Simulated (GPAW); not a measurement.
# Calculated records

```cif
data_srcl2
_symmetry_space_group_name_H-M 'Fm-3m'
_symmetry_Int_Tables_number 225
_cell_length_a 6.9767
_cell_length_b 6.9767
_cell_length_c 6.9767
_cell_angle_alpha 90.000
_cell_angle_beta 90.000
_cell_angle_gamma 90.000
_cell_volume 339.59
loop_
_atom_site_label
_atom_site_type_symbol
_atom_site_symmetry_multiplicity
_atom_site_Wyckoff_symbol
_atom_site_fract_x
_atom_site_fract_y
_atom_site_fract_z
_atom_site_occupancy
Sr1 Sr 4 a 0.00000 0.00000 0.00000 1
Cl1 Cl 8 c 0.25000 0.25000 0.75000 1
_calc_subject 'Dielectric function and optical constants of SrCl2'
_calc_method 'DFT, PBE, plane-wave PAW (GPAW data sets), scalar-relativistic, RPA, optical limit (and 2 further levels or steps)'
_calc_program 'GPAW 26.7.0'
_calc_settings_of_one_run 'response mesh 8×8×8, line width 0.15 eV, local field cutoff 50 eV, cutoff 500 eV, RPA kernel'
_calc_cost '3 runs, 3.5 min in all on 1 thread of Arm Neoverse N1, shared host (the runs of this entry)'
_calc_notes 'Excitons and phonon-assisted transitions are missing; PBE gaps are as a rule too small, which pulls the onset down and ε∞ up. Distinct maxima of Im ε, read by a parabola through the highest points, lie at 7.66 eV (4.9), 9.70 eV (3.0), 11.73 eV (1.6) and 13.03 eV (1.5).'
_calc_electronic_dielectric_constant_eps_infinity_mean_over_x_y_and_z_by_symmetry_where_fewer_were_run_rpa '2.72'
_calc_main_peak_of_im_epsilon_first_axis '7.66 eV'
```

[Machine, clock and banner lines and Python warnings are left out of the logs.]

[Logs are printed without paths, hosts, clocks, repeated set-up lines and the standing remarks that a program may print on its own settings, such as how far it seeks lower states.]

[Hosts, paths, dates, database ids (printed as entryN), source tags and the programs' standing remarks are cut or masked in the printed files.]
